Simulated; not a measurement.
# Charge state +2 of Mg_i (4-fold void) in MgS (F-43m), part 2 of 2

One charge state (+2) of a self-interstitial in MgS (F-43m), run in a cell of 54 host atoms with 1 Mg put in.

Plane-wave PAW DFT, r2SCAN; relaxation and single points of a defect supercell at fixed charge in a uniform background.

So far: Set-up; Relaxation, r2SCAN.

### Step 3. Levels and charges at this geometry

Level of this step: plane-wave PAW DFT, r2SCAN; single point of a charged defect supercell on the structure relaxed with r2SCAN; PAW set soft_1.

Defect states can disperse in a cell of this size, so the energy is taken again at a 2×2×2 shifted mesh, on the relaxed structure. This run also reports how far each state near the gap is spread.

The sampling is now a 2×2×2 shifted mesh.

qp2.point/input.yaml

```yaml
crystal:
  checkpoint: "../qp2.relax.run"
  host: checkpoint
total_charge: 2
basis:
  ecutwfc: 500
  xc_grid: 2
hamiltonian:
  xc: r2scan
  pseudopotentials: { kind: paw, paw: { folder: soft_1 } }
kpoints:
  mp_grid: { grid: [2, 2, 2], shift: [0.5, 0.5, 0.5] }
scf:
  occupations: { method: fermi_dirac, width: 0.01 }
  max_iter: 100
output:
  forces: true
  eigenvalues: true
  charged_corrections:
    epsilon: 4.14
    static_epsilon: 6.73
    defect_position: [0.25, 0.25, 0.916667]
  eigenstates: { localisation: true }
  populations: true
  band_densities: [{ bands: [v1, v1] }, { bands: [c1, c1] }]
  write_density: true
  write_potential: true
  volumetric_format: npy
checkpoint:
  read: "../qp2.relax.run"
  write: "../qp2.point.run"
  compress: false
  write_wavefunctions: false
  write_every: 100000
```

Launch:

```
$ dft run input.yaml --threads 4 --pin off --max-ram 15073MiB --backend cpu --events-out ev --progress --plain --runs-dir out
```

Numbers of over 12 decimals in the logs are rounded to 6 here.

What it wrote:

```text
[...]
crystal.checkpoint: the structure is that of <dir>, a `relax` run, at its step 5: its result, under r2scan at a charge of 2 e; 55 atoms read, 0 with a starting moment; crystal.structure_sha256 for this input is
[...]
Crystal: 55 atoms, lattice volume = 1226.153 Å³
Basis set: ecut = 500 eV, 30923 PW (Γ), exchange–correlation on 180×180×180 points (8 copies of the dense FFT grid, shifted against one another)
Bands: 275, of which v1, the nominal top of the filled ones, is band 220 counted from 1 (219 counted from 0)
Symmetry: 1 space group operations
[...]
k-points: 4 of 8 (time reversal used)
[...]
SCF iter   6: F=-78494.907251 eV  HF=-78494.907251 eV  |F-HF|=5.98e-9  |Δ(HF+E_count)|=   5.94e-8  Δρ=1.18e-6  dr2=1.36e-8  dr2_τ=6.69e-10  ethr=2.27e-11  ⟨swp⟩=23.8  Hψ=10370  notcnv=0
SCF 1 converged in 6 iterations: F = -78494.907251 eV  dr2 = 1.36e-8
[...]
SCF converged after 6 iterations
Free energy (F): -78494.907251 eV
[...]
Internal energy: -78494.907251 eV  (E = F + TS)
E sigma→0 (E₀):  -78494.907251 eV
Fermi energy:    5.128159 eV
[...]
--- Forces (eV/Å), atoms counted from 1 ---
  atom   1  Mg     0.00999172     0.01140777     0.00788785
  atom   2  S     -0.00670726    -0.00435595    -0.03520077
  [... 4 atoms left out ...]
  atom   7  Mg     0.01312116     0.00132279     0.00108850
  atom   8  S      0.02136199     0.00205944     0.00257549
  [... 3 atoms left out ...]
  atom  12  S     -0.00668413    -0.03697154    -0.00474122
  [... 6 atoms left out ...]
  atom  19  Mg    -0.00089932     0.01707393     0.00033971
  atom  20  S      0.00129632     0.01773775     0.00132285
  [... 3 atoms left out ...]
  atom  24  S     -0.03266053    -0.00499128    -0.00568174
  [... 4 atoms left out ...]
  atom  29  Mg    -0.00156757     0.00168611     0.01455775
  atom  30  S      0.00181652     0.00122933     0.02091500
  [... 24 atoms left out ...]
  atom  55  Mg    -0.00060016     0.00311230     0.00188024
  max |Σ_I F_I| component: 1.05e-2 eV/Å
--- Charged-cell corrections in eV (Makov–Payne, q = +2.000 e, ε = 4.140 of the electrons, 6.730 with the ions) ---
[...]
E_corr1          = +1.877181  (monopole, q²α_M/2εL)
  F Makov-Payne    = n/a  (the rows are of the electrons' constant alone; dft place-levels tells what screens the charge)
[...]
--- Band table (eV) ---
[...]
[... further k-points left out ...]
--- Löwdin populations: 55 sites ---
  site symbol       q [e]
     0     Mg      8.5605
     1      S      7.2882
  [... 4 atoms left out ...]
     6     Mg      8.5591
     7      S      7.2881
  [... 3 atoms left out ...]
    11      S      7.2883
  [... 6 atoms left out ...]
    18     Mg      8.5593
    19      S      7.2881
  [... 3 atoms left out ...]
    23      S      7.2882
  [... 4 atoms left out ...]
    28     Mg      8.5592
    29      S      7.2882
  [... 24 atoms left out ...]
    54     Mg      8.5672
  spilling = 0.007265 (of n_electrons = 440.000000)
--- Band densities, each state counted as filled ---
  window                                       electrons  max residual (eV)  cut levels
  bands: [v1, v1]                               2.000000             2.8e-9           1
  bands: [c1, c1]                               2.000000             3.3e-4           0
```

Wall time 2.8 min (4 threads of Arm Neoverse V1, shared host); peak memory 7.4 GiB.

Under r2SCAN at a 2×2×2 shifted mesh the largest force component on this structure is 0.04 eV/Å.

States next to the filling edge at the first k-point, on the run's own zero (eigenstates.tsv). The participation number counts the atoms that a state is spread over, of 55; bands count from 0.

```tsv
spin	band	energy (eV)	occupation	participation	largest share on	share
both	214	2.783	2.00	24.5	S48	0.06
both	215	2.793	2.00	13.5	S52	0.20
both	216	2.842	2.00	22.8	S34	0.12
both	217	2.842	2.00	22.8	S46	0.10
both	218	3.016	2.00	20.3	S52	0.12
both	219	3.016	2.00	20.2	S52	0.12
both	220	7.233	0.00	38.8	Mg55	0.09
both	221	7.611	0.00	29.1	Mg55	0.11
both	222	7.822	0.00	47.7	Mg19	0.04
both	223	7.822	0.00	47.7	Mg29	0.04
both	224	8.156	0.00	41.5	Mg55	0.06
```

Under r2SCAN at the first k-point of a 2×2×2 shifted mesh, the highest filled state is spread over 20 of 55 atoms, and the lowest empty one, 4.22 eV above it, is spread over 39 of 55 atoms.

Löwdin populations of the atoms near the centre, and their excess over far atoms of the same element, which can also hold differences between inequivalent host sites (the log counts sites from 0):

```tsv
atom	distance from the centre (Å)	electrons	excess
Mg55	0.01	8.567	0.009
S2	2.67	7.288	-0.016
S20	2.67	7.288	-0.016
S8	2.67	7.288	-0.016
S24	2.67	7.288	-0.016
S12	2.68	7.288	-0.016
S30	2.68	7.288	-0.016
Mg19	2.76	8.559	0.001
```

Smooth density of the highest filled band in the ac plane at fractional y = 0.250, through the centre, with atoms of Mg within 0.45 Å of it.

Values in units of 1e-3 Å⁻³, 13 rows by 16 columns, each cell a mean:
```
0.1 0.1 0.1 0.0 0.0 0.1 0.1 0.1 0.0 0.0 0.3 1.0 0.7 0.1 0.0 0.0
0.0 0.1 0.1 0.0 0.0 0.0 0.1 0.2 0.0 0.0 0.1 0.4 0.7 0.4 0.1 0.0
0.2 0.1 0.2 0.1 0.1 0.0 0.1 0.3 0.2 0.1 0.3 0.3 1.0 1.1 0.3 0.3
1.4 0.4 0.1 0.0 0.1 0.2 0.1 0.1 0.1 0.3 1.3 1.1 0.3 0.4 0.2 0.6
1.0 0.8 0.2 0.0 0.0 0.1 0.1 0.1 0.0 0.1 0.6 1.2 0.5 0.1 0.0 0.2
0.1 0.3 0.3 0.1 0.0 0.0 0.1 0.1 0.0 0.0 0.0 0.2 0.3 0.2 0.0 0.0
0.1 0.7 1.2 0.5 0.2 0.2 0.1 0.2 0.1 0.1 0.1 0.3 0.9 0.9 0.2 0.1
0.9 0.3 0.8 0.6 0.7 1.7 0.6 0.1 0.1 0.2 1.1 0.8 0.4 0.7 0.3 0.6
1.7 0.8 0.2 0.1 0.3 1.9 1.6 0.3 0.0 0.1 1.1 1.8 0.6 0.1 0.1 0.5
0.3 0.4 0.1 0.0 0.0 0.3 0.5 0.2 0.0 0.0 0.1 0.4 0.3 0.1 0.0 0.0
0.1 0.2 0.2 0.1 0.0 0.0 0.1 0.1 0.1 0.0 0.1 0.1 0.2 0.1 0.0 0.0
0.1 0.1 0.3 0.2 0.1 0.1 0.0 0.1 0.1 0.2 0.6 0.4 0.1 0.2 0.1 0.1
0.2 0.1 0.0 0.1 0.1 0.2 0.1 0.0 0.0 0.3 1.6 2.2 0.7 0.1 0.0 0.1
```
Columns run along a (12.0 Å), rows up along c (12.0 Å). Atoms in or near the plane, at fractional coordinates: Mg at (0.25, 0.92).

Smooth density of the lowest empty band in the ac plane at fractional y = 0.250, through the centre, with atoms of Mg within 0.45 Å of it.

Values in units of 1e-2 Å⁻³, 13 rows by 16 columns, each cell a mean:
```
0.2 0.4 1.5 1.3 1.6 1.2 0.3 0.3 0.3 0.3 0.3 0.1 0.2 0.3 0.4 0.4
0.2 0.1 0.7 1.4 1.4 1.5 0.5 0.1 0.2 0.3 0.3 0.1 0.1 0.2 0.3 0.3
0.1 0.1 0.1 0.5 1.2 1.2 0.4 0.0 0.1 0.1 0.2 0.1 0.0 0.0 0.1 0.2
0.0 0.1 0.1 0.1 0.2 0.2 0.1 0.1 0.1 0.1 0.1 0.0 0.0 0.1 0.1 0.1
0.1 0.1 0.2 0.3 0.3 0.3 0.2 0.3 0.3 0.3 0.2 0.1 0.1 0.1 0.1 0.1
0.1 0.1 0.2 0.3 0.4 0.3 0.2 0.2 0.4 0.4 0.3 0.1 0.1 0.1 0.1 0.1
0.1 0.0 0.0 0.1 0.3 0.3 0.1 0.1 0.1 0.3 0.3 0.2 0.0 0.0 0.1 0.1
0.1 0.0 0.1 0.1 0.1 0.1 0.1 0.0 0.0 0.1 0.1 0.1 0.1 0.1 0.1 0.1
0.1 0.1 0.2 0.2 0.2 0.1 0.0 0.1 0.1 0.1 0.1 0.1 0.2 0.3 0.3 0.2
0.2 0.1 0.2 0.3 0.3 0.3 0.1 0.1 0.1 0.2 0.1 0.1 0.2 0.3 0.4 0.3
0.2 0.1 0.1 0.2 0.3 0.3 0.1 0.0 0.1 0.1 0.1 0.1 0.0 0.2 0.4 0.4
0.2 0.1 0.1 0.2 0.2 0.3 0.2 0.1 0.1 0.1 0.1 0.1 0.0 0.1 0.2 0.3
0.1 0.3 1.0 1.2 0.8 0.2 0.2 0.2 0.2 0.2 0.1 0.0 0.1 0.2 0.2 0.3
```
Columns run along a (12.0 Å), rows up along c (12.0 Å). Atoms in or near the plane, at fractional coordinates: Mg at (0.25, 0.92).

Valence density in the ac plane at fractional y = 0.250, through the centre, with atoms of Mg within 0.45 Å of it. It is the smooth field of the valence electrons, not physical close to the nuclei.

Values in units of 1e0 e/Å³, 13 rows by 16 columns, each cell a mean:
```
0.1 0.1 0.1 5.3 5.5 0.1 0.1 0.1 0.0 0.0 0.0 0.1 0.1 0.0 0.0 0.0
0.0 0.1 0.1 2.1 7.4 0.2 0.1 0.1 0.0 0.0 0.0 0.0 0.1 0.0 0.0 0.0
0.1 0.1 0.1 0.1 0.1 0.1 0.1 0.1 0.1 0.0 0.1 0.1 0.1 0.1 0.0 0.1
0.2 0.1 0.0 0.1 0.1 0.2 0.1 0.1 0.0 0.1 0.1 0.2 0.1 0.0 0.0 0.1
0.1 0.1 0.0 0.0 0.0 0.1 0.1 0.1 0.0 0.0 0.1 0.2 0.1 0.0 0.0 0.0
0.0 0.1 0.0 0.0 0.0 0.0 0.1 0.0 0.0 0.0 0.0 0.0 0.1 0.0 0.0 0.0
0.0 0.1 0.1 0.0 0.0 0.0 0.0 0.1 0.0 0.0 0.0 0.0 0.1 0.1 0.0 0.0
0.1 0.1 0.1 0.1 0.1 0.1 0.1 0.1 0.0 0.1 0.1 0.1 0.1 0.1 0.1 0.1
0.2 0.1 0.0 0.0 0.0 0.2 0.2 0.1 0.0 0.0 0.1 0.2 0.1 0.0 0.0 0.1
0.1 0.1 0.0 0.0 0.0 0.0 0.1 0.0 0.0 0.0 0.0 0.1 0.1 0.0 0.0 0.0
0.0 0.1 0.1 0.0 0.0 0.0 0.0 0.1 0.0 0.0 0.0 0.0 0.1 0.0 0.0 0.0
0.1 0.1 0.1 0.1 0.1 0.1 0.1 0.1 0.0 0.1 0.1 0.1 0.1 0.1 0.0 0.1
0.2 0.1 0.1 0.1 0.1 0.2 0.1 0.1 0.0 0.0 0.1 0.2 0.1 0.0 0.0 0.1
```
Columns run along a (12.0 Å), rows up along c (12.0 Å). Atoms in or near the plane, at fractional coordinates: Mg at (0.25, 0.92).

From the caveats of place-levels on the r2SCAN run of this state at a 2×2×2 shifted mesh, each cut to its opening words:

- charge +2: it parts from the run at its places by a charge that spreads by about 3.3 Å along one vector (1.7 Å or more is wide), by its potential at epsilon 4.14, taken [...]

### Step 4. Summary of results

| Item | Value |
| --- | --- |
| charge | +2 |
| total moment | none, the run has no spin polarisation |
| energy gained in the first finished relaxation of this state as set up | 3.60 eV, from the start as set up |
| largest displacement from the places given at the start | 0.32 Å |
| neighbours of Mg55 | S 2.67, S 2.67, S 2.67, S 2.68, S 2.68, S 2.68 Å |
| highest filled state at the first k-point | spread over 20 of 55 atoms |
| lowest empty state at the first k-point | 4.22 eV above it, spread over 39 of 55 atoms |

At charge +2 the cell relaxes by 3.60 eV from its start (a figure that depends in part on that start) in its first finished relaxation; after the last one (r2SCAN) atoms stand up to 0.32 Å from the places given at the start; at the first k-point the highest filled state is spread over 20 of 55 atoms and the lowest empty one lies 4.22 eV above it. place-levels (r2SCAN) holds charge +2 at 0 μB, and puts (+2/+1) at 3.42 eV above the valence top, with a gap of 4.14 eV. The energy fell by 3.601 eV from the randomly displaced start; against the sites as typed, Mg25 ends farthest off, by 0.32 Å, once the mean shift is taken out. Against a neutral run at the same places, place-levels reads the difference in charge as wide (3.26 Å where it is widest against the cell, wide from 1.70 Å); the carrier so read can be that of either run. What this leaves open: r2SCAN makes the gap too small and tends to spread out bound carriers.

[Logs are printed without paths, hosts, clocks, repeated set-up lines and the standing remarks that a program may print on its own settings, such as how far it seeks lower states.]

[Hosts, paths, dates, database ids (printed as entryN), source tags and the programs' standing remarks are cut or masked in the printed files.]

[A defect's name tells the site on which it was built; relaxed atoms can leave that site.]

[For some hosts the program warned that the k-mesh of the response run may be too coarse for force constants and the static dielectric constant; such warnings are not shown here.]
